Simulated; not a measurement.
# TaC (Fm-3m): modes against biaxial strain in the (111) plane

Aim: how do the optical modes of TaC (Fm-3m) shift and split under this strain?

Main program and level: unnamed code; DFT LDA, scalar-relativistic, plane waves, PAW; PAW set soft_1.

The database entry behind the starting cell differs from later determinations by our own check (0.1 to 0.3 % short, probably kX units), so it need not match the best structure at ambient conditions.

### Step 1. Set-up

Symmetry: Fm-3m, No. 225, cubic system. The conventional cell has a = 4.446 Å, b = 4.446 Å, c = 4.446 Å, α = 90.00°, β = 90.00°, γ = 90.00°. Nearest to C lie 6 Ta at 2.22 Å. Nearest to Ta lie 6 C at 2.22 Å. Farther neighbours are not listed.

### Step 2. Relaxation

Harmonic phonons are second derivatives at a point where the forces vanish, and they are wanted at zero stress, so atoms and cell are relaxed first.

The input, input.yaml:

```yaml
crystal:
  lattice:
    - [0.0, 2.223, 2.223]
    - [2.223, 0.0, 2.223]
    - [2.223, 2.223, 0.0]
  atoms:
    - { symbol: C, position: [0.5, 0.5, 0.5] }
    - { symbol: Ta, position: [0.0, 0.0, 0.0] }
kpoints:
  mp_grid: { grid: [16, 16, 16] }
hamiltonian:
  xc: lda
  pseudopotentials: { kind: paw, paw: { folder: soft_1 }, xc_functional: pbe }
scf:
  occupations: { method: gaussian, width: 0.1 }
output:
  forces: true
  stress: true
  eigenvalues: true
relax:
  adjacent_minimum: "off"
  f_tol: 0.005
  max_steps: 80
  cell: { stress_tol: 0.05 }
```

Command:

```console
$ dft run input.yaml --threads 4 --pin off --max-ram 10240MiB --backend cpu --events-out ev --progress --plain --runs-dir out
```

Numbers of over 12 decimals in the logs are rounded to 6 here.

The program printed:

```text
Engine: dft, x86_64-unknown-linux-gnu
Pseudopotentials: kind: paw
Pseudopotential: C, paw, valence charge 4, recommended cutoff 420 eV (normal), soft_1/C.paw
Pseudopotential: Ta, paw, valence charge 13, recommended cutoff 420 eV (normal), soft_1/Ta.paw
Functional definition: SPW92
  exchange = slater_x
  correlation = pw_c
Crystal: 2 atoms, lattice volume = 21.971 Å³
Basis set: ecut = 420 eV, 411 PW (Γ)
Bands: 13, of which v1, the nominal top of the filled ones, is band 9 counted from 1 (8 counted from 0)
Symmetry: 48 space group operations
Space group: Fm-3m (ITA 225), of the structure as read, at distance tolerance 2.8e-5 Å
k-points: 145 of 4096
Non-local potential: C, projectors of the file, l = 0: 2, l = 1: 2, l = 2: 1
Non-local potential: Ta, projectors of the file, l = 0: 3, l = 1: 2, l = 2: 2, l = 3: 1
PAW form: soft (Blöchl's): semilocal exchange-correlation on the pseudo side does not see the compensation charge
PAW frozen core: C, regenerated for the run's functional, and the local potential with it (the file was generated under x = pbe(κ = 0.804, μ = 0.219515), c = pbe(β = 0.066725))
PAW frozen core: Ta, regenerated for the run's functional, and the local potential with it (the file was generated under x = pbe(κ = 0.804, μ = 0.219515), c = pbe(β = 0.066725))
PAW one-centre angular grid: C, 110 points (default); XC on 64 Gauss nodes
PAW one-centre angular grid: Ta, 590 points (default); XC on 64 Gauss nodes
Initial density: superposition of atomic densities (chi_scale 0.1, normalization cell, long waves kept (reshape's long-wave potential 0.00 eV rms))
Initial wavefunctions: pseudopotential atomic-orbital guess
Functional: x = slater, c = lda
SCF iter   1: F=—  HF=-9928.614658 eV  |F-HF|=—  |Δ(HF+E_count)|=         —  Δρ=1.06e-1  dr2=3.48e0  ethr=3.10e-3  ⟨swp⟩=5.0  Hψ=9003  notcnv=0
preconditioner: auto → none  [metal: Δε(μ)=0.023 eV  Ē_g=11.019 eV  σ=0.100 eV  W_gap=0.13  n_scr=8 (ndim 8)  ℏωp=23.8 eV  f_vac=0.000  D(μ)=0.82/eV (n_scr^D=8)  sad-step TF]
SCF iter   2: F=—  HF=-9928.159799 eV  |F-HF|=—  |Δ(HF+E_count)|=   4.55e-1  Δρ=7.30e-2  dr2=1.67e0  ethr=3.10e-3  ⟨swp⟩=2.0  Hψ=3402  notcnv=0  defer=52
SCF iter   3: F=—  HF=-9927.723934 eV  |F-HF|=—  |Δ(HF+E_count)|=   4.36e-1  Δρ=4.95e-3  dr2=4.51e-3  ethr=3.10e-3  ⟨swp⟩=2.1  Hψ=3095  notcnv=0  defer=52
SCF iter   4: F=—  HF=-9927.724084 eV  |F-HF|=—  |Δ(HF+E_count)|=   1.50e-4  Δρ=7.45e-4  dr2=3.96e-5  ethr=2.65e-5  ⟨swp⟩=1.7  Hψ=3500  notcnv=0  defer=51
SCF iter   5: F=—  HF=-9927.724154 eV  |F-HF|=—  |Δ(HF+E_count)|=   7.03e-5  Δρ=1.13e-4  dr2=2.02e-6  ethr=2.33e-7  ⟨swp⟩=2.2  Hψ=3079  notcnv=0  defer=51
SCF iter   6: F=—  HF=-9927.724154 eV  |F-HF|=—  |Δ(HF+E_count)|=   8.31e-7  Δρ=4.88e-5  dr2=3.69e-7  ethr=1.19e-8  ⟨swp⟩=2.0  Hψ=3079  notcnv=0  defer=51
SCF iter   7: F=-9927.724153 eV  HF=-9927.724153 eV  |F-HF|=2.32e-8  |Δ(HF+E_count)|=   1.77e-7  Δρ=1.36e-5  dr2=2.93e-8  ethr=5.88e-10  ⟨swp⟩=6.1  Hψ=7782  notcnv=0
SCF 1 converged in 7 iterations: F = -9927.724153 eV  dr2 = 2.93e-8
  greatest PAW one-centre occupation: 0.999 electrons in one spin orbital (limit 2), on the Ta atom at site 1 (counted from 0), in its partial waves of l = 0
relax step   1: F+E_penalty+E_count = -9927.72415346 eV  Δ(F+E_penalty+E_count) = +0.000e0 eV  max|allowed force component| = 6.541e-30 eV/Å  Δτ_max = 0.0000 Å  P = -7.480 GPa  Ω = 21.971 Å³  (7 SCF iters, dr2 threshold 1.00e-7 eV, accepted)
Crystal: 2 atoms, lattice volume = 21.224 Å³
Initial density: handed on by an earlier stage of this run
Initial wavefunctions: those handed on with the density
iter 1 solved again at ethr=7.51e-5 eV; its pass at ethr=3.10e-3 eV (dr2=1.28e-2 eV) is discarded
SCF iter   1: F=—  HF=-9927.735722 eV  |F-HF|=—  |Δ(HF+E_count)|=         —  Δρ=7.02e-3  dr2=1.25e-2  ethr=7.51e-5  ⟨swp⟩=1.0  Hψ=11679  notcnv=0
preconditioner: auto → none  [metal: Δε(μ)=0.043 eV  Ē_g=10.647 eV  σ=0.100 eV  W_gap=0.24  n_scr=8 (ndim 8)  ℏωp=24.2 eV  f_vac=0.000  D(μ)=0.32/eV (n_scr^D=0)]
SCF iter   2: F=—  HF=-9927.732654 eV  |F-HF|=—  |Δ(HF+E_count)|=   3.07e-3  Δρ=2.24e-3  dr2=1.38e-3  ethr=7.38e-5  ⟨swp⟩=2.0  Hψ=2200  notcnv=0
SCF iter   3: F=—  HF=-9927.732283 eV  |F-HF|=—  |Δ(HF+E_count)|=   3.71e-4  Δρ=3.03e-4  dr2=1.52e-5  ethr=8.10e-6  ⟨swp⟩=2.0  Hψ=2241  notcnv=0
SCF iter   4: F=—  HF=-9927.732278 eV  |F-HF|=—  |Δ(HF+E_count)|=   5.28e-6  Δρ=3.66e-5  dr2=1.62e-7  ethr=8.96e-8  ⟨swp⟩=2.1  Hψ=2325  notcnv=0
iter 5 did not close the SCF: its close was put off for the readings that it lacked (scf_convergence_deferred on its scf_iter line)
SCF iter   5: F=-9927.732278 eV  HF=-9927.732278 eV  |F-HF|=2.18e-10  |Δ(HF+E_count)|=   1.09e-9  Δρ=3.34e-6  dr2=1.09e-9  ethr=9.52e-10  ⟨swp⟩=2.3  Hψ=2591  notcnv=0
SCF iter   6: F=-9927.732278 eV  HF=-9927.732278 eV  |F-HF|=2.18e-11  |Δ(HF+E_count)|=  2.06e-10  Δρ=3.98e-7  dr2=3.47e-11  ethr=6.40e-12  ⟨swp⟩=1.5  Hψ=5341  notcnv=0
SCF 2 converged in 6 iterations: F = -9927.732278 eV  dr2 = 3.47e-11
relax step   2: F+E_penalty+E_count = -9927.73227780 eV  Δ(F+E_penalty+E_count) = -8.124e-3 eV  max|allowed force component| = 1.722e-29 eV/Å  Δτ_max = 0.0000 Å  P = +4.789 GPa  Ω = 21.224 Å³  energy of the carried Pulay correction = +1.001e-3 eV  (6 SCF iters, dr2 threshold 2.00e-7 eV, accepted)
Crystal: 2 atoms, lattice volume = 21.509 Å³
iter 1 solved again at ethr=1.21e-5 eV; its pass at ethr=3.10e-3 eV (dr2=2.05e-3 eV) is discarded
SCF iter   1: F=—  HF=-9927.736509 eV  |F-HF|=—  |Δ(HF+E_count)|=         —  Δρ=2.77e-3  dr2=2.00e-3  ethr=1.21e-5  ⟨swp⟩=1.0  Hψ=10467  notcnv=0
preconditioner: auto → none  [metal: Δε(μ)=0.046 eV  Ē_g=10.485 eV  σ=0.100 eV  W_gap=0.25  n_scr=8 (ndim 8)  ℏωp=24.0 eV  f_vac=0.000  D(μ)=0.33/eV (n_scr^D=0)]
SCF iter   2: F=—  HF=-9927.736023 eV  |F-HF|=—  |Δ(HF+E_count)|=   4.86e-4  Δρ=8.90e-4  dr2=2.23e-4  ethr=1.18e-5  ⟨swp⟩=2.0  Hψ=2204  notcnv=0
SCF iter   3: F=—  HF=-9927.735964 eV  |F-HF|=—  |Δ(HF+E_count)|=   5.96e-5  Δρ=1.19e-4  dr2=2.33e-6  ethr=1.31e-6  ⟨swp⟩=2.0  Hψ=2249  notcnv=0
SCF iter   4: F=—  HF=-9927.735965 eV  |F-HF|=—  |Δ(HF+E_count)|=   1.12e-6  Δρ=1.51e-5  dr2=3.06e-8  ethr=1.37e-8  ⟨swp⟩=2.1  Hψ=2376  notcnv=0
iter 5 did not close the SCF: its close was put off for the readings that it lacked (scf_convergence_deferred on its scf_iter line)
SCF iter   5: F=-9927.735965 eV  HF=-9927.735965 eV  |F-HF|=2.00e-11  |Δ(HF+E_count)|=  5.02e-10  Δρ=1.35e-6  dr2=1.61e-10  ethr=1.80e-10  ⟨swp⟩=2.3  Hψ=2602  notcnv=0
SCF iter   6: F=-9927.735965 eV  HF=-9927.735965 eV  |F-HF|=1.09e-11  |Δ(HF+E_count)|=  5.46e-11  Δρ=1.41e-7  dr2=4.50e-12  ethr=1.00e-12  ⟨swp⟩=1.0  Hψ=5248  notcnv=0
SCF 3 converged in 6 iterations: F = -9927.735965 eV  dr2 = 4.50e-12
relax step   3: F+E_penalty+E_count = -9927.73596484 eV  Δ(F+E_penalty+E_count) = -3.687e-3 eV  max|allowed force component| = 2.630e-30 eV/Å  Δτ_max = 0.0000 Å  P = -0.160 GPa  Ω = 21.509 Å³  energy of the carried Pulay correction = +6.146e-4 eV  (6 SCF iters, dr2 threshold 2.00e-7 eV, accepted)
[...]
relax step   4: F+E_penalty+E_count = -9927.73598216 eV  Δ(F+E_penalty+E_count) = -1.733e-5 eV  max|allowed force component| = 2.843e-30 eV/Å  Δτ_max = 0.0000 Å  P = -0.003 GPa  Ω = 21.500 Å³  energy of the carried Pulay correction = +6.272e-4 eV  (6 SCF iters, dr2 threshold 6.39e-8 eV, accepted)
Initial wavefunctions: pseudopotential atomic-orbital guess (no wavefunctions were taken with the density)
iter 1 solved again at ethr=3.39e-8 eV; its pass at ethr=3.10e-3 eV (dr2=5.76e-6 eV) is discarded
SCF iter   1: F=—  HF=-9927.735420 eV  |F-HF|=—  |Δ(HF+E_count)|=         —  Δρ=6.44e-5  dr2=1.33e-7  ethr=3.39e-8  ⟨swp⟩=3.0  Hψ=14390  notcnv=0
preconditioner: auto → none  [metal: Δε(μ)=0.045 eV  Ē_g=10.499 eV  σ=0.100 eV  W_gap=0.25  n_scr=8 (ndim 8)  ℏωp=24.0 eV  f_vac=0.000  D(μ)=0.33/eV (n_scr^D=0)]
SCF iter   2: F=—  HF=-9927.735419 eV  |F-HF|=—  |Δ(HF+E_count)|=   1.24e-6  Δρ=3.14e-5  dr2=2.43e-8  ethr=7.83e-10  ⟨swp⟩=2.2  Hψ=2696  notcnv=0
SCF iter   3: F=—  HF=-9927.735419 eV  |F-HF|=—  |Δ(HF+E_count)|=   2.33e-8  Δρ=2.85e-6  dr2=1.99e-10  ethr=1.43e-10  ⟨swp⟩=2.0  Hψ=2952  notcnv=0
iter 4 did not close the SCF: its close was put off for the readings that it lacked (scf_convergence_deferred on its scf_iter line)
SCF iter   4: F=-9927.735419 eV  HF=-9927.735419 eV  |F-HF|=0.00e0  |Δ(HF+E_count)|=  2.55e-10  Δρ=1.25e-7  dr2=1.01e-12  ethr=1.17e-12  ⟨swp⟩=1.5  Hψ=2178  notcnv=0
iter 5 did not close the SCF: its close was put off for the readings that it lacked (scf_convergence_deferred on its scf_iter line)
SCF iter   5: F=-9927.735419 eV  HF=-9927.735419 eV  |F-HF|=0.00e0  |Δ(HF+E_count)|=  1.82e-12  Δρ=2.19e-8  dr2=3.57e-14  ethr=1.00e-12  ⟨swp⟩=1.0  Hψ=1885  notcnv=0
iter 6 did not close the SCF: its close was put off for the readings that it lacked (scf_convergence_deferred on its scf_iter line)
SCF iter   6: F=-9927.735419 eV  HF=-9927.735419 eV  |F-HF|=1.82e-12  |Δ(HF+E_count)|=  1.82e-12  Δρ=1.88e-9  dr2=6.16e-16  ethr=1.00e-12  ⟨swp⟩=1.0  Hψ=1885  notcnv=0
iter 7 did not close the SCF: its close was put off for the readings that it lacked (scf_convergence_deferred on its scf_iter line)
SCF iter   7: F=-9927.735419 eV  HF=-9927.735419 eV  |F-HF|=1.82e-12  |Δ(HF+E_count)|=  3.64e-12  Δρ=2.64e-10  dr2=9.91e-18  ethr=1.00e-12  ⟨swp⟩=1.0  Hψ=1885  notcnv=0
SCF iter   8: F=-9927.735419 eV  HF=-9927.735419 eV  |F-HF|=1.82e-12  |Δ(HF+E_count)|=    0.00e0  Δρ=3.97e-11  dr2=7.93e-20  ethr=1.00e-12  ⟨swp⟩=1.8  Hψ=4730  notcnv=0
SCF 5 converged in 8 iterations: F = -9927.735419 eV  dr2 = 7.93e-20
relax step   5: F+E_penalty+E_count = -9927.73541858 eV  Δ(F+E_penalty+E_count) = +5.636e-4 eV  max|allowed force component| = 2.169e-30 eV/Å  Δτ_max = 0.0000 Å  P = -0.038 GPa  Ω = 21.500 Å³  stress off target by 3.80e-2 GPa  SCF on the basis re-selected at this cell (its energy is not comparable with the rows above)  (8 SCF iters)
basis re-selected at this cell: Δ(F+E_penalty+E_count) = +5.636e-4 eV, ΔP = -0.035 GPa vs the last step (what re-selecting the basis moved, of the pressure what is left beyond the Pulay correction that the steps carried, after the strain that the cell walked since its last selection, with what the two solves' SCF thresholds leave and, on support functions, any second-order correction that the steps lacked; it is no m [...]
SCF converged after 8 iterations
Free energy (F): -9927.735419 eV
Harris-Foulkes:  -9927.735419 eV  (|F-HF|=1.82e-12)
Internal energy: -9927.733780 eV  (E = F + TS)
E sigma→0 (E₀):  -9927.734599 eV
Entropy (-TS):   -0.001639 eV (-0.819 meV/atom)
Fermi energy:    20.118850 eV
--- Per-component energies (eV) ---
  E_band       = -61.156701
  E_kinetic    = 482.742130
  E_local      = -535.250276  (includes V_loc(G=0)·N_el)
  E_nonlocal   = 18.793724
  E_hartree    = 191.595367
  E_xc         = -367.240457
  E_vxc        = -294.441614  (∫ρ·V_xc dr)
  E_paw        = -8150.312961  (= ΣΔE_a)
  E_vpaw       = -116.191521  (= ΣTr[D̂ρ^β])
  E_aug_tail   = 0.000121  (compensation charges beyond the density's cutoff)
  E_ewald      = -1568.383258
  E_core_change = 0.321830  (= ΣΔE_core)
  E_smearing   = -0.001639  (= −TS)
  E_closure    = 0.000000  (closes the sum)
  Σ components = -9927.735419   (vs F -9927.735419, Δ=0.00e0)
--- Forces (eV/Å), atoms counted from 1 ---
  atom   1  C      0.00000000    -0.00000000    -0.00000000
  atom   2  Ta    -0.00000000     0.00000000     0.00000000
  max |Σ_I F_I| component: 3.55e-30 eV/Å
--- Stress (GPa, compression-positive) ---
       -0.038027      -0.000000      -0.000000
       -0.000000      -0.038027      -0.000000
       -0.000000      -0.000000      -0.038027
  P = ⅓ Tr σ = -0.0380 GPa (-0.380 kbar)
--- Band table (eV; the first three rows and the last of 145) ---
  k-point 0: bands = [... 5 lower, 18.7500, 18.7500, 18.7500, 19.6812, 19.6812, 19.6812, 20.8319, 20.8319]
  k-point 1: bands = [... 5 lower, 18.1603, 18.5112, 18.5112, 19.2818, 19.2818, 20.0436, 21.6960, 21.6960]
  k-point 2: bands = [... 5 lower, 17.1332, 17.6359, 17.6359, 19.4418, 19.4418, 20.4758, 23.0784, 23.0784]
  k-point 144: bands = [... 5 lower, 14.7698, 15.1497, 15.1497, 21.8134, 21.8134, 24.4092, 25.3255, 26.9056]
--- Relaxed structure (4 steps of the walk, 4 accepted, 1 SCFs on fresh bases) ---
  F+E_penalty+E_count = -9927.73541858 eV   max|allowed force component| = 2.169e-30 eV/Å   (the final SCF, on the basis selected at the relaxed cell)
  cell:  # Å, volume = 21.5001 Å³
    - [0, 2.207005, 2.207005]
    - [2.207005, 0, 2.207005]
    - [2.207005, 2.207005, 0]
  atoms:
    - { symbol: C, position: [0.5, 0.5, 0.5] }
    - { symbol: Ta, position: [0, 0, 0] }
```

Wall time 5.1 s (4 threads of Intel Xeon at 2.70GHz, shared host); peak memory 0.38 GiB.

Relaxation path:

| step | energy less that of the first step (eV) | largest force component (eV/Å) | pressure (GPa) | volume (Å³) |
| --- | --- | --- | --- | --- |
| 1 | 0.0000 | 0.0000 | -7.48 | 21.97 |
| 2 | -0.0081 | 0.0000 | 4.79 | 21.22 |
| 3 | -0.0118 | 0.0000 | -0.16 | 21.51 |
| 4 | -0.0118 | 0.0000 | 0.00 | 21.50 |
| 5* | -0.0113 | 0.0000 | -0.04 | 21.50 |

Relaxation steps marked * repeat the geometry before them on a plane-wave basis chosen anew for their cell, so energy and pressure can jump there.

The run keeps the 48 symmetry operations that it works with, so distortions that break them were not tested.

| conventional cell, symmetrised | before | after | change |
| --- | --- | --- | --- |
| a (Å) | 4.446 | 4.414 | -0.7 % |
| b (Å) | 4.446 | 4.414 | -0.7 % |
| c (Å) | 4.446 | 4.414 | -0.7 % |
| volume (Å³/atom) | 10.99 | 10.75 | -2.1 % |

The relaxed structure:

```xyz
2
Lattice="0.0000 2.2070 2.2070 2.2070 0.0000 2.2070 2.2070 2.2070 0.0000" Properties=species:S:1:pos:R:3 pbc="T T T"
C     2.2070    2.2070    2.2070
Ta    0.0000    0.0000    0.0000
```

Numbers from this step:

```
pressure          : -0.03803 GPa
volume per atom   : 10.75 Å³
gap on the k-mesh : 0 eV
```

In this step the volume went from 10.99 to 10.75 Å³/atom.

### Step 3. Tight relaxation

Phonons need small forces and stress, so the relaxation is finished with tight tolerances on 16×16×16 k points.

input.yaml, the sections that differ from step 2:

```yaml
crystal:
  lattice:
    - [0.0, 2.2070045029, 2.2070045029]
    - [2.2070045029, 0.0, 2.2070045029]
    - [2.2070045029, 2.2070045029, 0.0]
  atoms:
    - { symbol: C, position: [0.5, 0.5, 0.5] }
    - { symbol: Ta, position: [0.0, 0.0, 0.0] }
scf:
  occupations: { method: methfessel_paxton, width: 0.2 }
relax:
  adjacent_minimum: "off"
  f_tol: 0.001
  max_steps: 60
  cell: { stress_tol: 0.01 }
# kpoints, hamiltonian, output: as in step 2
```

The program printed:

```text
[...]
Crystal: 2 atoms, lattice volume = 21.500 Å³
Basis set: ecut = 420 eV, 411 PW (Γ)
Bands: 13, of which v1, the nominal top of the filled ones, is band 9 counted from 1 (8 counted from 0)
Symmetry: 48 space group operations
[...]
k-points: 145 of 4096
[...]
k-point 144: bands = [... 5 lower, 14.7728, 15.1528, 15.1528, 21.8173, 21.8173, 24.4136, 25.3304, 26.9110]
--- Relaxed structure (3 steps of the walk, 3 accepted, 1 SCFs on fresh bases) ---
[...]
cell:  # Å, volume = 21.4965 Å³
    - [0, 2.206884, 2.206884]
    - [2.206884, 0, 2.206884]
    - [2.206884, 2.206884, 0]
  atoms:
    - { symbol: C, position: [0.5, 0.5, 0.5] }
    - { symbol: Ta, position: [0, 0, 0] }
[key lines of the parts left out:]
SCF converged after 3 iterations
Free energy (F): -9927.733795 eV
Fermi energy:    20.123755 eV
P = ⅓ Tr σ = 0.0001 GPa (0.001 kbar)
```

It took 3.5 s on 4 threads; peak memory 0.38 GiB; 11 s of CPU time.

Little changed from the start: no atom moved by 0.005 Å and no cell edge by 0.1 %.

Numbers from this step:

* pressure: 1.19e-4 GPa

The forces vanish by symmetry and the pressure is 0.000 GPa, within the tolerances set. The cell now holds 10.75 Å³/atom.

### Step 4. Zone-centre response at rest

The force constants come from the linear response of the density to a displacement.

The modes at rest are the reference of the series.

input.yaml, the sections that differ from step 3:

```yaml
crystal:
  lattice:
    - [0.0, 2.2068843781, 2.2068843781]
    - [2.2068843781, 0.0, 2.2068843781]
    - [2.2068843781, 2.2068843781, 0.0]
  atoms:
    - { symbol: C, position: [0.5, 0.5, 0.5] }
    - { symbol: Ta, position: [0.0, 0.0, 0.0] }
output:
  eigenvalues: true
phonons:
  method: dfpt
# kpoints, hamiltonian, scf: as in step 3
# relax: removed
```

The program printed:

```text
[...]
Crystal: 2 atoms, lattice volume = 21.497 Å³
Basis set: ecut = 420 eV, 411 PW (Γ), exchange–correlation on 48×48×48 points (8 copies of the dense FFT grid, shifted against one another)
Bands: 13, of which v1, the nominal top of the filled ones, is band 9 counted from 1 (8 counted from 0)
Symmetry: 48 space group operations
k-points: 349 of 4096 (irreducible under 8 space group operations, time reversal used)
[...]
SCF iter   1: F=—  HF=-9928.647240 eV  |F-HF|=—  |Δ(HF+E_count)|=         —  Δρ=1.09e-1  dr2=3.53e0  ethr=3.10e-3  ⟨swp⟩=5.0  Hψ=49107  notcnv=0
automatic band count: the SCF goes on with 17 bands, as 13 were too few: they end inside the smearing window of the response
[...]
SCF iter   2: F=—  HF=-9928.248220 eV  |F-HF|=—  |Δ(HF+E_count)|=   3.99e-1  S|Δr|=    0.00e0  Δρ=8.08e-2  dr2=1.96e0  ethr=3.10e-3  ⟨swp⟩=1.7  Hψ=9129  notcnv=0  defer=309
[...]
SCF iter   8: F=-9927.733796 eV  HF=-9927.733796 eV  |F-HF|=1.82e-12  |Δ(HF+E_count)|=  5.28e-11  S|Δr|=    0.00e0  Δρ=1.84e-7  dr2=4.66e-12  ethr=1.00e-12  ⟨swp⟩=9.3  Hψ=31680  notcnv=0
SCF 1 converged in 8 iterations: F = -9927.733796 eV  dr2 = 4.66e-12
[...]
DFPT response loops at Γ: preconditioner auto → Kerker (q_TF=auto, 2.624 Å⁻¹) (partly filled bands, converged f_vac=0.000); β = 1.00, the filter's whole step (`scf.mixing.beta` (0.50) is not read by the response loops under this deck's `scf.mixing.preconditioner`; to damp them name `kerker` or `kerker_dos`, under which they read `scf.mixing.beta`, and type it under 1.00, their step now; both keys bind the ground state too); Broyden in place of MSR1
SCF converged after 8 iterations
[...]
Free energy (F): -9927.733796 eV
[...]
Internal energy: -9927.736556 eV  (E = F + TS)
E sigma→0 (E₀):  -9927.734486 eV
Entropy (-TS):   0.002760 eV (1.380 meV/atom)
Fermi energy:    20.123755 eV
[...]
--- Band table (eV; the first three rows and the last of 349) ---
  k-point 0: bands = [... 5 lower, 18.7531, 18.7531, 18.7531, 19.6849, 19.6849, 19.6849, 20.8355, 20.8355, ... 4 higher]
  k-point 1: bands = [... 5 lower, 18.1634, 18.5144, 18.5144, 19.2853, 19.2853, 20.0473, 21.6999, 21.6999, ... 4 higher]
  k-point 2: bands = [... 5 lower, 17.1363, 17.6392, 17.6392, 19.4451, 19.4451, 20.4795, 23.0826, 23.0826, ... 4 higher]
  k-point 348: bands = [... 5 lower, 14.7728, 15.1528, 15.1528, 21.8173, 21.8173, 24.4136, 25.3304, 26.9110, ... 4 higher]
--- Phonons (Γ-DFPT): 2 representative perturbations + reference, on 349 of 4096 k-points (Σ response iterations 6) ---
  k mesh reduced under 8 symmetry operations, with k and −k counted as one. Each operation leaves every solved perturbation unchanged. A smaller set is not used because it would not reduce the number of displacements times k-points to solve
  ASR residual: 1.337e-4 → 0.000e0 eV/Å²; symmetrization residual: 7.180e-7 eV/Å²
  ASR residual per site (eV/Å²): 1.34e-4 6.22e-5
  Γ frequencies (cm⁻¹): 0.00 0.00 0.00 574.30 574.30 574.30
  non-analytic LO–TO correction: not included (Born effective charges unavailable; polar crystals: no LO–TO splitting at Γ)
```

Elapsed: 10 s, on 4 threads; peak memory 0.62 GiB; 33 s of CPU time.

This step gave:

```yaml
sum_rule_residual_before_enforcement: 1.34e-4 eV/Å²
point_group: m-3m
highest_optical_mode_at_the_zone_centre_no_lo_to_term: 574.3 cm⁻¹
lowest_optical_zone_centre_mode: 574.3 cm⁻¹
```

Patterns of degenerate modes are one choice out of their space. The modes at Γ (shares of kinetic energy by element, %):

| mode | frequency (cm⁻¹) | symmetry | C % | Ta % |
| --- | --- | --- | --- | --- |
| 1 | 0.0 | acoustic | 6 | 94 |
| 2 | 0.0 | acoustic | 6 | 94 |
| 3 | 0.0 | acoustic | 6 | 94 |
| 4 | 574.3 | T1u | 94 | 6 |
| 5 | 574.3 | T1u | 94 | 6 |
| 6 | 574.3 | T1u | 94 | 6 |

Displacements in mode 6 (574.3 cm⁻¹), the largest set to 1:
```
C1   0.00 -0.05  1.00
Ta2  0.00  0.00 -0.07
```

Before it was imposed, the acoustic sum rule was missed by 1.3e-4 eV/Å². Small misses are needed for a sound result but don't prove that mesh and cutoff are converged. The lowest optical mode is real, 574 cm⁻¹.

(Continued in part 2 of 2.)

[Logs are printed without paths, hosts, clocks, repeated set-up lines and the standing remarks that a program may print on its own settings, such as how far it seeks lower states.]

[Hosts, paths, dates, database ids (printed as entryN), source tags and the programs' standing remarks are cut or masked in the printed files.]
